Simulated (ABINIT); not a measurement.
# NaF (Villiaumite): one start, several treatments of the self-energy, part 2 of 2

Aim: compare treatments of exchange, screening and correlation for the gap of NaF (Villiaumite).

ABINIT 10.8.3.22 (patched build); PBEsol and many-body steps on it, plane waves. Known limits of the many-body steps: not at the basis limit; coarse k mesh.

So far. Step 6 (G0W0, von der Linden-Horsch plasmon pole): Against G0W0 in ABINIT (4×4×4 mesh, 42 bands, screening to 152.4 eV, Godby-Needs plasmon pole), the gap moves by +0.271 eV. Step 7 (G0W0, Engel-Farid plasmon pole): Against G0W0 in ABINIT (4×4×4 mesh, 42 bands, screening to 152.4 eV, Godby-Needs plasmon pole), the gap moves by +0.028 eV.

**8. One-shot SEX**

This step: one-shot SEX on PBEsol, plane waves, norm-conserving pseudopotentials.

run.abi

```
acell 3*1.0 Angstrom
rprim 
  -0.000000000000 2.320000000000 2.320000000000
  2.320000000000 -0.000000000000 2.320000000000
  2.320000000000 2.320000000000 -0.000000000000
ntypat 2
znucl 11 9
natom 2
typat 1 2
xred 
  0.000000000000 0.000000000000 0.000000000000
  0.500000000000 0.500000000000 0.500000000000
pp_dirpath "pseudos"
pseudos "Na.upf, F.upf"
ecut 38
ngkpt 4 4 4
nshiftk 1
shiftk 0 0 0
kptopt 1
chksymbreak 0
istwfk *1
occopt 1
irdwfk 1
optdriver 4
nband 42
gwcalctyp 6
ecutsigx 38
symsigma 1
nkptgw 1
kptgw 
  0.0000000000 0.0000000000 0.0000000000
bdgw 
  6 12
ecuteps 5.6
irdscr 1
indata_prefix "in"
outdata_prefix "out"
tmpdata_prefix "tmp"
```

Run with:

```console
abinit run.abi > log
```

Numbers of over 12 decimals in the logs are rounded to 6 here.

What it wrote:

```text
.Version 10.8.3.22 of ABINIT. v10.8.2 released Aug 2026.

 Symmetries : space group Fm -3 m (#225); Bravais cF (face-center cubic)
[... echo of the input left out ...]
== DATASET  1 ==================================================================
-   mpi_nproc: 1, omp_nthreads: -1 (-1 if OMP is not activated)

--- !DatasetInfo
iteration_state: {dtset: 1, }
dimensions: {natom: 2, nkpt: 8, mband: 42, nsppol: 1, nspinor: 1, nspden: 1, mpw: 1917, }
cutoff_energies: {ecut:  38.0, pawecutdg:  -1.0, }
[...]
10  17.416  -7.362  -2.141   0.518   1.000   0.000  -1.623   5.738  23.155
       11  17.416  -7.362  -2.141   0.518   1.000   0.000  -1.623   5.738  23.155
       12  17.416  -7.362  -2.141   0.518   1.000   0.000  -1.623   5.738  23.155

== END DATASET(S) ==============================================================
================================================================================

 -outvars: echo values of variables after computation  --------
           etotal      0.0000000000E+00
            nband          42
             nkpt           8
          spgroup         225
 [... the other variables as echoed above ...]

 Calculation completed.
```

The job ended after 1.7 s (1 MPI rank of Arm Neoverse V2, shared host; peak memory 0.14 GiB).

Numbers from this step:

```
quasiparticle gap on the points computed              : 7.689 eV
starting gap on the mesh                              : 6.181 eV
k of the valence top                                  : 0, 0, 0
k of the conduction bottom                            : 0, 0, 0
least direct quasiparticle gap on the computed points : 7.689 eV
```

Against G0W0 in ABINIT (4×4×4 mesh, 42 bands, screening to 152.4 eV, Godby-Needs plasmon pole), the gap moves by −2.750 eV.

**9. One-shot COHSEX**

This step: one-shot COHSEX on PBEsol, plane waves, norm-conserving pseudopotentials.

run.abi, as its differences from that of step 8:

```diff
@@ -25,3 +25,3 @@
 nband 42
-gwcalctyp 6
+gwcalctyp 7
 ecutsigx 38
```

Run with:

```console
abinit run.abi > log
```

What it wrote:

```text
.Version 10.8.3.22 of ABINIT. v10.8.2 released Aug 2026.

 Symmetries : space group Fm -3 m (#225); Bravais cF (face-center cubic)
[... echo of the input left out ...]
== DATASET  1 ==================================================================
-   mpi_nproc: 1, omp_nthreads: -1 (-1 if OMP is not activated)

--- !DatasetInfo
iteration_state: {dtset: 1, }
dimensions: {natom: 2, nkpt: 8, mband: 42, nsppol: 1, nspinor: 1, nspden: 1, mpw: 1917, }
cutoff_energies: {ecut:  38.0, pawecutdg:  -1.0, }
[...]
10  17.416  -7.362  -2.141  -3.721   1.000   0.000  -5.862   1.499  18.916
       11  17.416  -7.362  -2.141  -3.721   1.000   0.000  -5.862   1.499  18.916
       12  17.416  -7.362  -2.141  -3.721   1.000   0.000  -5.862   1.499  18.916

== END DATASET(S) ==============================================================
================================================================================

 -outvars: echo values of variables after computation  --------
           etotal      0.0000000000E+00
            nband          42
             nkpt           8
          spgroup         225
 [... the other variables as echoed above ...]

 Calculation completed.
```

Elapsed: 1.8 s, on 1 MPI rank; peak memory 0.14 GiB.

Numbers from this step:

```yaml
quasiparticle_gap_on_the_points_computed: 12.45 eV
starting_gap_on_the_mesh: 6.181 eV
k_of_the_valence_top: 0, 0, 0
k_of_the_conduction_bottom: 0, 0, 0
least_direct_quasiparticle_gap_on_the_computed_points: 12.45 eV
```

Against G0W0 in ABINIT (4×4×4 mesh, 42 bands, screening to 152.4 eV, Godby-Needs plasmon pole), the gap moves by +2.009 eV.

**10. One-shot Hartree-Fock**

This step: one-shot Hartree-Fock on PBEsol, plane waves, norm-conserving pseudopotentials.

run.abi, as its differences from that of step 9:

```diff
@@ -24,4 +24,4 @@
 optdriver 4
-nband 42
-gwcalctyp 7
+nband 12
+gwcalctyp 5
 ecutsigx 38
@@ -33,4 +33,4 @@
   6 12
-ecuteps 5.6
-irdscr 1
+ixc_sigma 40
+fftgw 31
 indata_prefix "in"
```

Run with:

```console
abinit run.abi > log
```

What it wrote:

```text
.Version 10.8.3.22 of ABINIT. v10.8.2 released Aug 2026.

 Symmetries : space group Fm -3 m (#225); Bravais cF (face-center cubic)
[... echo of the input left out ...]
== DATASET  1 ==================================================================
-   mpi_nproc: 1, omp_nthreads: -1 (-1 if OMP is not activated)

--- !DatasetInfo
iteration_state: {dtset: 1, }
dimensions: {natom: 2, nkpt: 8, mband: 12, nsppol: 1, nspinor: 1, nspden: 1, mpw: 1917, }
cutoff_energies: {ecut:  38.0, pawecutdg:  -1.0, }
[...]
10  17.416  -7.362  -2.141   0.000   1.000   0.000  -2.141   5.221  22.637
       11  17.416  -7.362  -2.141   0.000   1.000   0.000  -2.141   5.221  22.637
       12  17.416  -7.362  -2.141   0.000   1.000   0.000  -2.141   5.221  22.637

== END DATASET(S) ==============================================================
================================================================================

 -outvars: echo values of variables after computation  --------
           etotal      0.0000000000E+00
            nband          12
             nkpt           8
          spgroup         225
 [... the other variables as echoed above ...]

 Calculation completed.
```

Run time: 1.6 s. Hardware: 1 MPI rank; peak memory 0.13 GiB.

Numbers from this step:

| Item | Value |
| --- | --- |
| quasiparticle gap on the points computed | 18.38 eV |
| starting gap on the mesh | 6.181 eV |
| k of the valence top | 0, 0, 0 |
| k of the conduction bottom | 0, 0, 0 |
| least direct quasiparticle gap on the computed points | 18.38 eV |

Against G0W0 in ABINIT (4×4×4 mesh, 42 bands, screening to 152.4 eV, Godby-Needs plasmon pole), the gap moves by +7.936 eV.

**11. Screening, 4×4×4 mesh, 42 bands, screening to 152.4 eV**

This step: RPA screening on PBEsol, plane waves, norm-conserving pseudopotentials.

run.abi, as its differences from that of step 10:

```diff
@@ -23,14 +23,14 @@
 irdwfk 1
-optdriver 4
-nband 12
-gwcalctyp 5
-ecutsigx 38
-symsigma 1
-nkptgw 1
-kptgw 
-  0.0000000000 0.0000000000 0.0000000000
-bdgw 
-  6 12
-ixc_sigma 40
-fftgw 31
+optdriver 3
+nband 42
+ecuteps 5.6
+inclvkb 2
+awtr 1
+symchi 1
+gwcalctyp 2
+nfreqre 16
+freqremax 40 eV
+nfreqim 8
+spmeth 1
+nomegasf 120
 indata_prefix "in"
```

Run with:

```console
abinit run.abi > log
```

What it wrote:

```text
.Version 10.8.3.22 of ABINIT. v10.8.2 released Aug 2026.

 Symmetries : space group Fm -3 m (#225); Bravais cF (face-center cubic)
[... echo of the input left out ...]
== DATASET  1 ==================================================================
-   mpi_nproc: 1, omp_nthreads: -1 (-1 if OMP is not activated)

--- !DatasetInfo
iteration_state: {dtset: 1, }
dimensions: {natom: 2, nkpt: 8, mband: 42, nsppol: 1, nspinor: 1, nspden: 1, mpw: 1917, }
cutoff_energies: {ecut:  38.0, pawecutdg:  -1.0, }
electrons: {nelect:   1.60000000E+01, charge:   0.00000000E+00, occopt:   1.00000000E+00, tsmear:   1.00000000E-02, }

 SCREENING: Calculation of the susceptibility and dielectric matrices

 Based on a program developped by R.W. Godby, V. Olevano, G. Onida, and L. Reining.
 Incorporated in ABINIT by V. Olevano, G.-M. Rignanese, and M. Torrent.
.Using double precision arithmetic ; gwpc =  8

[... cell and pseudopotentials left out ...]
--------------------------------------------------------------------------------

 ==== K-mesh for the wavefunctions ====
 Number of points in the irreducible wedge :     8
[... list of points left out ...]
 Together with 48 symmetry operations and time-reversal symmetry
 yields    64 points in the full Brillouin Zone.

 ==== Q-mesh for the screening function ====
 Number of points in the irreducible wedge :     8
[... list of points left out ...]
 Together with 48 symmetry operations and time-reversal symmetry
 yields    64 points in the full Brillouin Zone.

 setmesh: FFT mesh size selected  =    24x   24x   24
          total number of points  =        13824

 vcoul_init : cutoff-mode = AUXILIARY_FUNCTION
 q-points for optical limit:   1
     1)      0.000010    0.000020    0.000030

- screening: taking advantage of time-reversal symmetry
- Maximum band index for partially occupied states nbvw = 8
- Remaining bands to be divided among processors   nbcw = 34
- Number of bands treated by each node ~34

 Number of electrons calculated from density =   16.0000; Expected =   16.0000
 average of density, n =  0.094936
 r_s =    1.3599
 omega_plasma =   29.7215 [eV]

 calculating chi0 at frequencies [eV] :
  1    0.000000E+00    0.000000E+00
  2    2.666667E+00    0.000000E+00
  3    5.333333E+00    0.000000E+00
[...]
23    0.000000E+00    7.569542E+01
 24    0.000000E+00    1.065800E+02

--------------------------------------------------------------------------------
  q-point number  1        q = ( 0.000000, 0.000000, 0.000000) [r.l.u.]
--------------------------------------------------------------------------------
[... chi0 elements left out ...]
  [... further frequencies ...]

 No. of calculated frequencies >  15, stop printing
 For q-point:  0.000010 0.000020 0.000030
  dielectric constant =   1.8209
  dielectric constant without local fields =   1.9109

  Average fulfillment of the sum rule on Im[epsilon] for q-point    1 :     37.96  [%]
[... wings left out ...]
  q-point number  2        q = ( 0.250000, 0.000000, 0.000000) [r.l.u.]
--------------------------------------------------------------------------------
[... chi0 elements left out ...]
  [... further frequencies ...]

 No. of calculated frequencies >  15, stop printing
  Average fulfillment of the sum rule on Im[epsilon] for q-point    2 :     54.23  [%]

 [... 6 further q-points ...]
```

The job ended after 15 s (1 MPI rank; peak memory 0.17 GiB).

Numbers from this step:

```
ε∞ with local fields, on this mesh, along the program's q direction : 1.821
the same without local fields                                       : 1.911
plasma frequency                                                    : 29.72 eV
plane waves in the screening matrix                                 : 113
```

**12. G0W0, contour deformation**

This step: G0W0 on PBEsol, plane waves, norm-conserving pseudopotentials.

run.abi, as its differences from that of step 11:

```diff
@@ -23,14 +23,14 @@
 irdwfk 1
-optdriver 3
+optdriver 4
 nband 42
+gwcalctyp 2
+ecutsigx 38
+symsigma 1
+nkptgw 1
+kptgw 
+  0.0000000000 0.0000000000 0.0000000000
+bdgw 
+  6 12
 ecuteps 5.6
-inclvkb 2
-awtr 1
-symchi 1
-gwcalctyp 2
-nfreqre 16
-freqremax 40 eV
-nfreqim 8
-spmeth 1
-nomegasf 120
+irdscr 1
 indata_prefix "in"
```

Run with:

```console
abinit run.abi > log
```

What it wrote:

```text
.Version 10.8.3.22 of ABINIT. v10.8.2 released Aug 2026.

 Symmetries : space group Fm -3 m (#225); Bravais cF (face-center cubic)
[... echo of the input left out ...]
== DATASET  1 ==================================================================
-   mpi_nproc: 1, omp_nthreads: -1 (-1 if OMP is not activated)

--- !DatasetInfo
iteration_state: {dtset: 1, }
dimensions: {natom: 2, nkpt: 8, mband: 42, nsppol: 1, nspinor: 1, nspden: 1, mpw: 1917, }
cutoff_energies: {ecut:  38.0, pawecutdg:  -1.0, }
[...]
7  -1.485 -22.214 -30.057   4.696   0.801  -0.249 -24.734  -2.520  -4.005
[...]
12  17.416  -7.362  -2.141  -3.025   0.870  -0.150  -5.452   1.909  19.326
       12   0.000   0.000   0.000  -0.017   0.000   0.000  -0.015  -0.015  -0.015

== END DATASET(S) ==============================================================
================================================================================

 -outvars: echo values of variables after computation  --------
           etotal      0.0000000000E+00
            nband          42
             nkpt           8
          spgroup         225
 [... the other variables as echoed above ...]

 Calculation completed.
```

Wall time 2.8 s (1 MPI rank); peak memory 0.19 GiB.

This step gave:

- G0W0 gap on the points computed: 10.38 eV
- starting gap on the mesh: 6.181 eV
- k of the valence top: 0, 0, 0
- k of the conduction bottom: 0, 0, 0
- least direct G0W0 gap on the computed points: 10.38 eV

Against G0W0 in ABINIT (4×4×4 mesh, 42 bands, screening to 152.4 eV, Godby-Needs plasmon pole), the gap moves by −0.059 eV.

**13. Screening, 4×4×4 mesh, 42 bands, screening to 152.4 eV**

This step: RPA screening on PBEsol, plane waves, norm-conserving pseudopotentials.

run.abi, as its differences from that of step 12:

```diff
@@ -23,14 +23,11 @@
 irdwfk 1
-optdriver 4
+optdriver 3
 nband 42
-gwcalctyp 2
-ecutsigx 38
-symsigma 1
-nkptgw 1
-kptgw 
-  0.0000000000 0.0000000000 0.0000000000
-bdgw 
-  6 12
 ecuteps 5.6
-irdscr 1
+inclvkb 2
+awtr 1
+symchi 1
+gwcalctyp 1
+nfreqre 0
+nfreqim 16
 indata_prefix "in"
```

Run with:

```console
abinit run.abi > log
```

What it wrote:

```text
.Version 10.8.3.22 of ABINIT. v10.8.2 released Aug 2026.

 Symmetries : space group Fm -3 m (#225); Bravais cF (face-center cubic)
[... echo of the input left out ...]
== DATASET  1 ==================================================================
-   mpi_nproc: 1, omp_nthreads: -1 (-1 if OMP is not activated)

--- !DatasetInfo
iteration_state: {dtset: 1, }
dimensions: {natom: 2, nkpt: 8, mband: 42, nsppol: 1, nspinor: 1, nspden: 1, mpw: 1917, }
cutoff_energies: {ecut:  38.0, pawecutdg:  -1.0, }
[...]
No. of calculated frequencies >  15, stop printing
 For q-point:  0.000010 0.000020 0.000030
  dielectric constant =   1.8196
  dielectric constant without local fields =   1.9093

  Average fulfillment of the sum rule on Im[epsilon] for q-point    1 :     37.96  [%]
[... wings left out ...]
  q-point number  2        q = ( 0.250000, 0.000000, 0.000000) [r.l.u.]
--------------------------------------------------------------------------------
[... chi0 elements left out ...]
  [... further frequencies ...]

 No. of calculated frequencies >  15, stop printing
  Average fulfillment of the sum rule on Im[epsilon] for q-point    2 :     54.23  [%]

 [... 6 further q-points ...]
```

The job ended after 20 s (1 MPI rank; peak memory 0.15 GiB).

Numbers from this step:

* ε∞ with local fields, on this mesh, along the program's q direction: 1.820
* the same without local fields: 1.909
* plasma frequency: 29.72 eV
* plane waves in the screening matrix: 113

**14. G0W0, analytic continuation**

This step: G0W0 on PBEsol, plane waves, norm-conserving pseudopotentials.

run.abi, as its differences from that of step 13:

```diff
@@ -23,11 +23,16 @@
 irdwfk 1
-optdriver 3
+optdriver 4
 nband 42
+gwcalctyp 1
+ecutsigx 38
+symsigma 1
+nkptgw 1
+kptgw 
+  0.0000000000 0.0000000000 0.0000000000
+bdgw 
+  6 12
 ecuteps 5.6
-inclvkb 2
-awtr 1
-symchi 1
-gwcalctyp 1
-nfreqre 0
-nfreqim 16
+irdscr 1
+nomegasi 12
+omegasimax 25 eV
 indata_prefix "in"
```

Run with:

```console
abinit run.abi > log
```

What it wrote:

```text
.Version 10.8.3.22 of ABINIT. v10.8.2 released Aug 2026.

 Symmetries : space group Fm -3 m (#225); Bravais cF (face-center cubic)
[... echo of the input left out ...]
== DATASET  1 ==================================================================
-   mpi_nproc: 1, omp_nthreads: -1 (-1 if OMP is not activated)

--- !DatasetInfo
iteration_state: {dtset: 1, }
dimensions: {natom: 2, nkpt: 8, mband: 42, nsppol: 1, nspinor: 1, nspden: 1, mpw: 1917, }
cutoff_energies: {ecut:  38.0, pawecutdg:  -1.0, }
[...]
7  -3.090 -22.214 -30.057   4.698   0.797  -0.254 -24.648  -2.435  -5.525
[...]
12  15.811  -7.362  -2.141  -2.913   0.904  -0.106  -5.292   2.070  17.881
       12   0.000   0.000   0.000  -0.068  -0.011  -0.013  -0.090  -0.090  -0.090

== END DATASET(S) ==============================================================
================================================================================

 -outvars: echo values of variables after computation  --------
           etotal      0.0000000000E+00
            nband          42
             nkpt           8
          spgroup         225
 [... the other variables as echoed above ...]

 Calculation completed.
```

Wall time 2.9 s (1 MPI rank); peak memory 0.18 GiB.

Numbers from this step:

* G0W0 gap on the points computed: 10.27 eV
* starting gap on the mesh: 6.181 eV
* k of the valence top: 0, 0, 0
* k of the conduction bottom: 0, 0, 0
* least direct G0W0 gap on the computed points: 10.27 eV

Against G0W0 in ABINIT (4×4×4 mesh, 42 bands, screening to 152.4 eV, Godby-Needs plasmon pole), the gap moves by −0.170 eV.

**15. The runs together**

Times are wall times on 1 MPI rank of Arm Neoverse V2, shared host, good to a factor of about two. A run's time includes the screening step that it read.

| run | mesh | bands | screening cutoff (eV) | DFT gap (eV) | gap on the mesh (eV) | direct (eV) | ε∞ used | time |
| --- | --- | --- | --- | --- | --- | --- | --- | --- |
| G0W0, Godby-Needs plasmon pole | 4×4×4 | 42 | 152.4 | 6.181 | 10.439 | 10.439 | 1.82 | 13 s |
| G0W0, Hybertsen-Louie plasmon pole | 4×4×4 | 42 | 152.4 | 6.181 | 11.363 | 11.363 | 1.82 | 13 s |
| G0W0, von der Linden-Horsch plasmon pole | 4×4×4 | 42 | 152.4 | 6.181 | 10.710 | 10.710 | 1.82 | 12 s |
| G0W0, Engel-Farid plasmon pole | 4×4×4 | 42 | 152.4 | 6.181 | 10.467 | 10.467 | 1.82 | 12 s |
| one-shot SEX | 4×4×4 | 42 | 152.4 | 6.181 | 7.689 | 7.689 | 1.82 | 11 s |
| one-shot COHSEX | 4×4×4 | 42 | 152.4 | 6.181 | 12.448 | 12.448 | 1.82 | 11 s |
| one-shot Hartree-Fock | 4×4×4 | - | - | 6.181 | 18.375 | 18.375 | - | 1.6 s |
| G0W0, contour deformation | 4×4×4 | 42 | 152.4 | 6.181 | 10.380 | 10.380 | 1.82 | 17 s |
| G0W0, analytic continuation | 4×4×4 | 42 | 152.4 | 6.181 | 10.269 | 10.269 | 1.82 | 23 s |

**16. What came out**

```yaml
g0w0_godby_needs_plasmon_pole: 10.439 eV
g0w0_hybertsen_louie_plasmon_pole: 11.363 eV
g0w0_von_der_linden_horsch_plasmon_pole: 10.710 eV
g0w0_engel_farid_plasmon_pole: 10.467 eV
one_shot_sex: 7.689 eV
one_shot_cohsex: 12.448 eV
one_shot_hartree_fock: 18.375 eV
g0w0_contour_deformation: 10.380 eV
g0w0_analytic_continuation: 10.269 eV
known_limits: not at the basis limit; coarse k mesh
```

In words: G0W0, Hybertsen-Louie plasmon pole: +0.924 eV against G0W0, Godby-Needs plasmon pole. G0W0, von der Linden-Horsch plasmon pole: +0.271 eV against G0W0, Godby-Needs plasmon pole. G0W0, Engel-Farid plasmon pole: +0.028 eV against G0W0, Godby-Needs plasmon pole. One-shot SEX: −2.750 eV against G0W0, Godby-Needs plasmon pole. One-shot COHSEX: +2.009 eV against G0W0, Godby-Needs plasmon pole. One-shot Hartree-Fock: +7.936 eV against G0W0, Godby-Needs plasmon pole. G0W0, contour deformation: −0.059 eV against G0W0, Godby-Needs plasmon pole. G0W0, analytic continuation: −0.170 eV against G0W0, Godby-Needs plasmon pole. Bare exchange alone opens the gap to 18.38 eV; against G0W0, correlation takes back 7.94 eV. Static COHSEX lies above G0W0: it lacks the factor Z and overstates the Coulomb hole of the filled states. Bands and cutoff are finite, so the gap is not at the basis limit. The miss can reach some tenths of an eV and take either sign; the mesh is an error of its own. In the G0W0 runs levels were corrected at 1 k point alone, so a gap called «on the mesh» is the least over those, and an edge elsewhere would be missed. The 4×4×4 mesh is coarse for this cell, which bears on the long-range parts of exchange and screening.

[Paths, hosts, dates, memory and timing lines, banners, echoed tables and standing remarks are left out of the program output.]

[Logs are printed without paths, hosts, clocks, repeated set-up lines and the standing remarks that a program may print on its own settings, such as how far it seeks lower states.]

[Runs of the session that timed out or met a known fault of the program may be left out.]

[Hosts, paths, dates, database ids (printed as entryN), source tags and the programs' standing remarks are cut or masked in the printed files.]

[G0W0 gaps are taken among the corrected bands and points alone; a level outside them can change the order at an edge.]

[Where the unnamed code stands beside ABINIT at settings called matched, ABINIT's density can come from a denser mesh and the files from another edition; pairs whose starting gaps differed by over 0.03 eV were left out, so agreement reads better than it is.]
